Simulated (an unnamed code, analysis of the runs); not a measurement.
## A single-molecule junction: 4,4'-biphenylene with thiolate ends, between Au (111) faces with pyramids

Aim: how well does this molecule conduct, and through which levels?

The experiment to be reproduced. For 4,4'-dibenzenedithiol between gold the thermopower was measured as +12.9 μV/K at room temperature (Reddy et al., Science (2007), as cited in arXiv:1509.02817).

Program: the unnamed code. Level of theory: DFT PBE, plane waves, PAW; relaxation of a junction, electrodes held but for their tips, in the first sound run; inputs show where later runs differ. Results are calculated unless marked as measured.

This is a report of a sequence of runs, with most program output left out.

## (1) Set-up

The cell holds 111 atoms: 89 Au, 2 S, 12 C and 8 H. Its edges and angles: a = 8.825 Å, b = 8.825 Å, c = 40.639 Å, α = 90.0°, β = 90.0°, γ = 60.0°. Electrodes: Au (111) 3x3 face with a four-atom pyramid; the apex atoms were set 12.153 Å apart; the free molecule is Sc1ccc(-c2ccc(S)cc2)cc1. Regions: lower lead, 49 atoms (49 Au); bridge, 22 atoms (2 S, 12 C and 8 H); upper lead, 40 atoms (40 Au). The structure is stacked along c, and the current runs across the ab planes.

## (2) Relaxing the junction

The bridge and the electrodes' tips relax, while 81 atoms stay at the lead's spacing, so that the ends still repeat as a lead.

Input file input.yaml:

```yaml
crystal:
  lattice:
    - [8.8246926292, 0.0, 0.0]
    - [4.4123463146, 7.6424079975, 0.0]
    - [0.0, 0.0, 40.6385677017]
  atoms:
    - { symbol: Au, position: [0.5, 0.5, 0.0] }
    - { symbol: Au, position: [0.5, 0.833333333, 0.0] }
    - { symbol: Au, position: [0.5, 0.166666667, 0.0] }
    - { symbol: Au, position: [0.833333333, 0.5, 0.0] }
    - { symbol: Au, position: [0.833333333, 0.833333333, 0.0] }
    - { symbol: Au, position: [0.833333333, 0.166666667, 0.0] }
    - { symbol: Au, position: [0.166666667, 0.5, 0.0] }
    - { symbol: Au, position: [0.166666667, 0.833333333, 0.0] }
    - { symbol: Au, position: [0.166666667, 0.166666667, 0.0] }
    - { symbol: Au, position: [0.611111111, 0.611111111, 0.059100929] }
    - { symbol: Au, position: [0.611111111, 0.944444444, 0.059100929] }
    - { symbol: Au, position: [0.611111111, 0.277777778, 0.059100929] }
    - { symbol: Au, position: [0.944444444, 0.611111111, 0.059100929] }
    - { symbol: Au, position: [0.944444444, 0.944444444, 0.059100929] }
    - { symbol: Au, position: [0.944444444, 0.277777778, 0.059100929] }
    - { symbol: Au, position: [0.277777778, 0.611111111, 0.059100929] }
    - { symbol: Au, position: [0.277777778, 0.944444444, 0.059100929] }
    - { symbol: Au, position: [0.277777778, 0.277777778, 0.059100929] }
    - { symbol: Au, position: [0.722222222, 0.722222222, 0.118201859] }
    - { symbol: Au, position: [0.722222222, 0.055555556, 0.118201859] }
    - { symbol: Au, position: [0.722222222, 0.388888889, 0.118201859] }
    - { symbol: Au, position: [0.055555556, 0.722222222, 0.118201859] }
    - { symbol: Au, position: [0.055555556, 0.055555556, 0.118201859] }
    - { symbol: Au, position: [0.055555556, 0.388888889, 0.118201859] }
    - { symbol: Au, position: [0.388888889, 0.722222222, 0.118201859] }
    - { symbol: Au, position: [0.388888889, 0.055555556, 0.118201859] }
    - { symbol: Au, position: [0.388888889, 0.388888889, 0.118201859] }
    - { symbol: Au, position: [0.833333333, 0.833333333, 0.177302788] }
    - { symbol: Au, position: [0.833333333, 0.166666667, 0.177302788] }
    - { symbol: Au, position: [0.833333333, 0.5, 0.177302788] }
[... 75 atom lines left out ...]
    - { symbol: Au, position: [0.055555556, 0.722222222, 0.940899071] }
    - { symbol: Au, position: [0.055555556, 0.055555556, 0.940899071] }
    - { symbol: Au, position: [0.055555556, 0.388888889, 0.940899071] }
    - { symbol: Au, position: [0.388888889, 0.722222222, 0.940899071] }
    - { symbol: Au, position: [0.388888889, 0.055555556, 0.940899071] }
    - { symbol: Au, position: [0.388888889, 0.388888889, 0.940899071] }
kpoints:
  mp_grid: { grid: [2, 2, 1] }
scf:
  occupations: { method: fermi_dirac, width: 0.1 }
hamiltonian:
  xc: pbe
relax:
  constraints:
    - { sites: [0, 1, 2, 3, 4, 5, 6, 7, 8, 9, 10, 11, 12, 13, 14, 15, 16, 17, 18, 19, 20, 21, 22, 23, 24, 25, 26, 27, 28, 29, 30, 31, 32, 33, 34, 35, 36, 37, 38, 39, 40, 41, 42, 43, 44, 75, 76, 77, 78, 79, 80, 81, 82, 83, 84, 85, 86, 87, 88, 89, 90, 91, 92, 93, 94, 95, 96, 97, 98, 99, 100, 101, 102, 103, 104, 105, 106, 107, 108, 109, 110] }
  f_tol: 0.05
  max_steps: 35
```

Command:

```console
dft run input.yaml --threads 16 --pin off --max-ram 61440MiB --backend cuda --events-out ev --progress --plain --runs-dir out
```

Run time: 35 s. Hardware: 1 × NVIDIA GB200 with 16 threads of Arm Neoverse V2, shared host; peak memory 2.3 GiB; 1.9 min of CPU time.

This run has no spin polarisation although its electron count is odd.

The steps of the relaxation:

| step | energy less that of the first step (eV) | largest force component (eV/Å) |
| --- | --- | --- |
| 1 | 0.0000 | 1.3357 |
| 2 | -0.8206 | 0.5872 |
| 3 | -1.1190 | 0.2867 |
| 4 | -1.1849 | 0.1940 |
| 5 | -1.2220 | 0.1280 |
| 6 | -1.2285 | 0.0488 |
| 7 | -1.2285 | 0.0485 |
| 8 | -1.2348 | 0.0606 |
| 9 | -1.2370 | 0.0448 |
| 10 | -1.2370 | 0.0448 |
| 11 | -1.2389 | 0.0360 |
| 12 | -1.2412 | 0.0751 |
| 13 | -1.2427 | 0.1227 |
| 14 | -1.2441 | 0.1102 |
| 15 | -1.2453 | 0.0590 |
| 16 | -1.2462 | 0.0224 |

The atoms that moved most (Å):

| atom | dx | dy | dz | length |
| --- | --- | --- | --- | --- |
| H70 | -0.247 | -0.865 | 0.043 | 0.900 |
| S63 | -0.137 | -0.833 | -0.089 | 0.849 |
| C61 | -0.187 | -0.646 | -0.006 | 0.672 |
| H64 | -0.099 | 0.613 | -0.113 | 0.631 |
| C60 | -0.131 | -0.554 | -0.029 | 0.570 |
| H71 | -0.166 | -0.539 | 0.023 | 0.565 |
| C62 | -0.132 | -0.470 | 0.002 | 0.488 |
| Au49 | -0.257 | 0.136 | -0.377 | 0.476 |

Numbers from this step:

```yaml
energy_at_zero_smearing: -1175219.7953 eV
```

The largest force component on a free atom ends at 0.022 eV/Å, under the limit of 0.05. The apex atoms end 12.91 Å apart, and their nearest bridge atoms lie at 2.30 Å (Au–S) and 2.30 Å (Au–S).

## (3) Transmission

This step: DFT PBE, plane waves, PAW; transmission of a junction between electrodes (unnamed code).

The cell is now read as a scatterer between two semi-infinite leads, named by two sites one period apart. The scattering states in its self-consistent potential are matched to the leads' states at each energy. A mesh across the current samples the surface zone of the faces.

input.yaml: that of step 2 with these lines changed.

```diff
@@ -44,3 +44,3 @@
 kpoints:
-  mp_grid: { grid: [2, 2, 1] }
+  mp_grid: { grid: [4, 4, 1] }
 scf:
@@ -49,6 +49,12 @@
   xc: pbe
-relax:
-  constraints:
-    - { sites: [0, 1, 2, 3, 4, 5, 6, 7, 8, 9, 10, 11, 12, 13, 14, 15, 16, 17, 18, 19, 20, 21, 22, 23, 24, 25, 26, 27, 28, 29, 30, 31, 32, 33, 34, 35, 36, 37, 38, 39, 40, 41, 42, 43, 44, 75, 76, 77, 78, 79, 80, 81, 82, 83, 84, 85, 86, 87, 88, 89, 90, 91, 92, 93, 94, 95, 96, 97, 98, 99, 100, 101, 102, 103, 104, 105, 106, 107, 108, 109, 110] }
-  f_tol: 0.05
-  max_steps: 35
+output:
+  transmission:
+    leads: [[102, 4]]
+    e_range: [-1.54, 1.54]
+    de: 0.035
+    kmesh: [6, 6]
+  dos: { projected: true, e_range: [-5, 4] }
+  write_potential: true
+  write_density: true
+  volumetric_format: npy
+  elf: true
```

Atom lines that are left out differ too.

Run time: 9.3 min. Hardware: 1 × NVIDIA GB200 with 16 threads; peak memory 38 GiB.

Numbers from this step:

- energy at zero smearing: -1175222.5528 eV
- transmission at the energy nearest the Fermi level, one spin: 0.1024
- step of the lead's Hamiltonian: 13.5 meV
- conductance of the junction: 0.1195 G₀
- conductance of the bulk lead, a 3×3 cell, mean over the mesh: 7.226 G₀
- channels of the bulk lead, one spin, mean over the mesh: 7.194

Transmission, one spin against energy, zero at the Fermi level:

energy (eV), log10 transmission, one spin and a bar from the least value:
```
    -1.54       -1.4 ############
    -1.44       -2.1 ###
    -1.33       -2.0 ####
    -1.23       -2.0 ####
    -1.12       -2.0 #####
    -1.01       -1.8 ######
    -0.91       -1.4 ############
    -0.81       -0.5 ########################
    -0.77       -0.1 ##############################
    -0.70       -0.4 #########################
    -0.59       -0.9 ###################
    -0.49       -0.9 ##################
    -0.39       -0.8 ####################
    -0.28       -0.4 ##########################
    -0.17        0.0 ##############################
    -0.07       -0.7 ######################
     0.00       -1.0 ##################
     0.07       -1.3 ##############
     0.17       -1.5 ##########
     0.28       -1.8 ########
     0.39       -1.9 #####
     0.49       -2.1 ####
     0.59       -2.2 ##
     0.70       -2.3 #
     0.81       -2.3 
     0.91       -2.3 
     1.01       -2.3 
     1.12       -2.3 
     1.23       -2.3 
     1.33       -2.2 #
     1.44       -2.2 #
     1.54       -2.2 ##
```

Open channels of the lead, one spin against energy, zero at the Fermi level:

energy (eV), open channels of the lead, one spin and a bar from the least value:
```
    -1.54       4.69 
    -1.47       4.69 
    -1.36       5.19 #####
    -1.29       5.19 #####
    -1.19       5.53 ########
    -1.12       5.53 ########
    -1.05       5.86 ###########
    -0.94       6.03 ############
    -0.88       6.03 ############
    -0.81       6.03 ############
    -0.70       6.08 #############
    -0.63       6.08 #############
    -0.53       6.42 ################
    -0.46       6.42 ################
    -0.39       6.75 ###################
    -0.28       7.42 #########################
    -0.21       7.25 ########################
    -0.14       7.25 ########################
    -0.04       7.25 ########################
     0.00       7.19 #######################
     0.04       7.25 ########################
     0.14       7.25 ########################
     0.21       7.14 #######################
     0.28       7.25 ########################
     0.39       7.25 ########################
     0.46       7.25 ########################
     0.53       7.42 #########################
     0.63       7.75 ############################
     0.70       7.81 #############################
     0.81       7.92 ##############################
     0.88       7.92 ##############################
     0.94       7.92 ##############################
     1.05       7.92 ##############################
     1.12       7.92 ##############################
     1.19       7.83 #############################
     1.29       7.50 ##########################
     1.36       7.50 ##########################
     1.47       7.72 ############################
     1.54       7.83 #############################
```

Transmission over wavevector across the current, first component and second component. At 0.0000 eV from the Fermi level, one spin.

Ten even steps from '_' (0.081) to '@' (0.127):
```
====::**##**
::..--==%%--
__::==@@==::
::--%%==--..
==**##**::==
++**++--++**
```
Columns: wavevector across the current, first component (fraction of b1) from -0.5 to 0.333; rows upwards: second component (fraction of b2) from -0.5 to 0.333.

The planar mean of the electrostatic potential energy, less the Fermi level oscillates, so the rows of the table below give means over windows of 1 Å about each position, cut where the curve ends. Its first 14 maxima inside the range that stand out by 2 % of the span (Å: eV): 1.3: 0.803, 3.8: -0.0457, 5.9: 0.786, 8.5: 0.886, 11.0: 1.65, 13.1: 3.57, 15.9: 3.87, 20.5: 3.28, 21.7: 2.82, 22.9: 2.91, 24.6: 3.85, 27.7: 3.67, 29.8: 1.93, 32.3: 0.799. Its first 14 minima: 2.5: -15.8, 4.7: -15.8, 7.2: -16.2, 9.7: -15.7, 12.0: -1.61, 13.8: 2.70, 19.5: 2.12, 21.0: 2.13, 22.3: 2.17, 23.6: 2.34, 26.7: 2.72, 28.9: -1.77, 31.0: -16.1, 33.3: -15.9.

Table of planar mean of the electrostatic potential energy, less the Fermi level by z; means over each step:

| z (Å) | planar mean of the electrostatic potential energy, less the Fermi level (eV) |
| --- | --- |
| 0 | -13.8 |
| 1 | -2.78 |
| 2 | -10.7 |
| 3 | -7.96 |
| 4 | -5.01 |
| 5 | -12.8 |
| 6 | -2.25 |
| 7 | -12.8 |
| 8 | -4.86 |
| 9 | -7.63 |
| 10 | -10.5 |
| 11 | 0.0779 |
| 12 | -0.797 |
| 13 | 3.00 |
| 14 | 2.92 |
| 15 | 3.43 |
| 16 | 3.69 |
| 17 | 2.71 |
| 18 | 2.51 |
| 19 | 2.39 |
| 20 | 2.87 |
| 21 | 2.56 |
| 22 | 2.43 |
| 23 | 2.58 |
| 24 | 3.28 |
| 25 | 3.55 |
| 26 | 3.41 |
| 27 | 2.99 |
| 28 | 1.92 |
| 29 | -0.972 |
| 30 | -1.49 |
| 31 | -13.4 |
| 32 | -3.14 |
| 33 | -10.4 |
| 34 | -8.37 |
| 35 | -4.50 |
| 36 | -13.0 |
| 37 | -2.17 |
| 38 | -12.4 |
| 39 | -5.49 |
| 40 | -7.49 |

By hand: the program gives 1.3727 × 10^13 S/m² over the cell's cross-section of 67.44 Å² = 6.744 × 10^-19 m², so one cell conducts 9.258 × 10^-6 S. Divided by G0 = 2e²/h = 7.748 × 10^-5 S this is 0.119 G0, a resistance of 108 kΩ.

The conductance is 0.119 G₀. The value hangs on where a semilocal functional puts the molecule's levels, which is known only roughly. The lead's Hamiltonian steps by 13.5 meV, which the program lets pass, though it counts in the error estimate. The largest term of the program's error estimate is 210 %, from the steps of its leads' Hamiltonians or their offsets.

## (4) Conductance and thermopower from T(E)

This step: Landauer integrals over the computed T(E), interpolated linearly between its energies (analysis of the runs above).

Conductance and thermopower are moments of T(E) over the thermal window; sliding the window along E stands for a gate that leaves T(E) rigid.

Numbers from this step:

* conductance at 300 K, interpolated from T(E): 0.1214 G₀
* thermopower at 300 K: 83.70 μV/K
* Lorenz number over L0: 1.246

T(E) held rigid; rough near sharp steps of T(E). Table of conductance at 300 K by shift of the leads' level:

shift of the leads' level (eV), conductance at 300 K (G₀) and a bar:
```
   -1.200      0.010 
   -1.100      0.012 
   -0.950      0.032 #
   -0.850      0.188 #########
   -0.750      0.585 ############################
   -0.650      0.257 ############
   -0.500      0.123 ######
   -0.400      0.170 ########
   -0.300      0.381 ##################
   -0.150      0.634 ##############################
   -0.050      0.214 ##########
    0.050      0.074 ###
    0.150      0.036 #
    0.300      0.017 #
    0.400      0.012 
    0.500      0.009 
    0.650      0.006 
    0.750      0.005 
    0.850      0.005 
    0.950      0.005 
    1.100      0.005 
    1.200      0.005
```

T(E) held rigid; rough near sharp steps of T(E). Table of thermopower at 300 K by shift of the leads' level:

| shift of the leads' level (eV) | thermopower at 300 K (μV/K) |
| --- | --- |
| -1.200 | -6.45 |
| -1.100 | -18.1 |
| -1.050 | -39.1 |
| -0.950 | -124 |
| -0.850 | -134 |
| -0.800 | -74.0 |
| -0.700 | 57.7 |
| -0.600 | 55.4 |
| -0.550 | 23.3 |
| -0.450 | -25.2 |
| -0.350 | -62.9 |
| -0.300 | -66.6 |
| -0.200 | -4.75 |
| -0.100 | 78.5 |
| -0.050 | 89.9 |
| 0.050 | 70.9 |
| 0.100 | 57.1 |
| 0.200 | 40.6 |
| 0.300 | 30.5 |
| 0.350 | 26.8 |
| 0.450 | 23.1 |
| 0.550 | 18.3 |
| 0.600 | 16.0 |
| 0.700 | 11.6 |
| 0.800 | 5.25 |
| 0.850 | 3.46 |
| 0.950 | 0.857 |
| 1.050 | -0.937 |
| 1.100 | -1.44 |
| 1.200 | -3.84 |

The two levels move by half the bias each and T(E) is held rigid. Current from the zero-bias T(E) against bias:

| bias (V) | current from the zero-bias T(E) (μA) |
| --- | --- |
| 0.000 | 0 |
| 0.100 | 0.999 |
| 0.200 | 2.37 |
| 0.300 | 4.52 |
| 0.400 | 7.39 |
| 0.500 | 10.1 |
| 0.600 | 12.1 |
| 0.700 | 13.3 |
| 0.800 | 14.2 |
| 0.900 | 14.8 |
| 1.000 | 15.3 |
| 1.100 | 15.8 |
| 1.200 | 16.4 |
| 1.300 | 17.2 |
| 1.400 | 18.6 |
| 1.500 | 20.7 |
| 1.600 | 22.7 |
| 1.700 | 23.9 |
| 1.800 | 24.4 |
| 1.900 | 24.6 |
| 2.000 | 24.7 |

By hand, Mott's formula: S = −(π²k²T/3e) d ln T/dE, and π²k²T/3e = 7.33 μV/K × eV at 300 K. The computed T is 0.222 at -0.070 eV and 0.0551 at +0.070 eV, so d ln T/dE ≈ -9.94 per eV and S ≈ 72.8 μV/K, against 83.7 from the integrals.

The thermopower is 83.7 μV/K. The Lorenz ratio is 1.25, where the Wiedemann-Franz law gives 1. These values rest on a semilocal level alignment and on the mesh across the current. Moving the level by up to 0.1 eV either way gives 57 to 90 μV/K.

[end of part 1 of 2]

[Logs are printed without paths, hosts, clocks, repeated set-up lines and the standing remarks that a program may print on its own settings, such as how far it seeks lower states.]

[Hosts, paths, dates, database ids (printed as entryN), source tags and the programs' standing remarks are cut or masked in the printed files.]
